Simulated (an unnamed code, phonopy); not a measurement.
Computed results, one entry a study.

```cif
data_gasb
_symmetry_space_group_name_H-M 'F-43m'
_symmetry_Int_Tables_number 216
_cell_length_a 6.1115
_cell_length_b 6.1115
_cell_length_c 6.1115
_cell_angle_alpha 90.000
_cell_angle_beta 90.000
_cell_angle_gamma 90.000
_cell_volume 228.27
loop_
_atom_site_label
_atom_site_type_symbol
_atom_site_symmetry_multiplicity
_atom_site_Wyckoff_symbol
_atom_site_fract_x
_atom_site_fract_y
_atom_site_fract_z
_atom_site_occupancy
Ga1 Ga 4 a 0.00000 0.00000 0.00000 1
Sb1 Sb 4 d 0.25000 0.25000 0.75000 1
_calc_subject 'GaSb (F-43m): a volume series of phonon spectra'
_calc_method 'DFT PBEsol, scalar-relativistic, plane waves, PAW; PAW set soft_1'
_calc_program 'unnamed code and phonopy 4.10.0'
_calc_settings_of_one_run 'cutoff 420 eV, 12×12×12 k-mesh, Methfessel-Paxton occupations, smearing width 0.2 eV, search for lower states off, 4×4×4 q-mesh, PAW set soft 1'
_calc_cost '14 runs, 22 min in all on 8 threads of Arm Neoverse V2, shared host (the runs of this entry)'
_calc_notes 'The database entry behind the starting cell differs from later determinations by our own check (about 0.4 % long). In doubt: the program warns that the response may not be converged on this k-mesh (unnamed code), which bears on dielectric and field responses. The program’s warnings: field response mesh resolution and phonon interpolation lacks quadrupole term. The fit leaves out the electrons’ free energy, which adds to C_P and to the expansion of a metal at high temperature. This functional closes the gap of a crystal that is a semiconductor, so the runs use smearing; on a Γ-centred mesh partly filled states at the band edge can then soften the optical modes and make the results hang on the k-mesh, which was not tested here. The gap is near zero in part of this series and the runs use smearing, so partly filled states at the band edge can make or hide a soft mode on these k-meshes; denser meshes were not tried.'
_calc_volume_expansion_coefficient_at_300_k '20.98 1e-6/K'
_calc_isothermal_bulk_modulus_at_300_k '48.91 GPa'
_calc_c_p_at_300_k '23.95 J/mol-atom/K'
_calc_grueneisen_parameter_at_300_k '0.746'
_calc_mean_mode_grueneisen_parameter_at_300_k '0.727'
```

[Logs are printed without paths, hosts, clocks, repeated set-up lines and the standing remarks that a program may print on its own settings, such as how far it seeks lower states.]

[Hosts, paths, dates, database ids (printed as entryN), source tags and the programs' standing remarks are cut or masked in the printed files.]

[A step with changed settings may run another functional than the one named; its input shows which.]
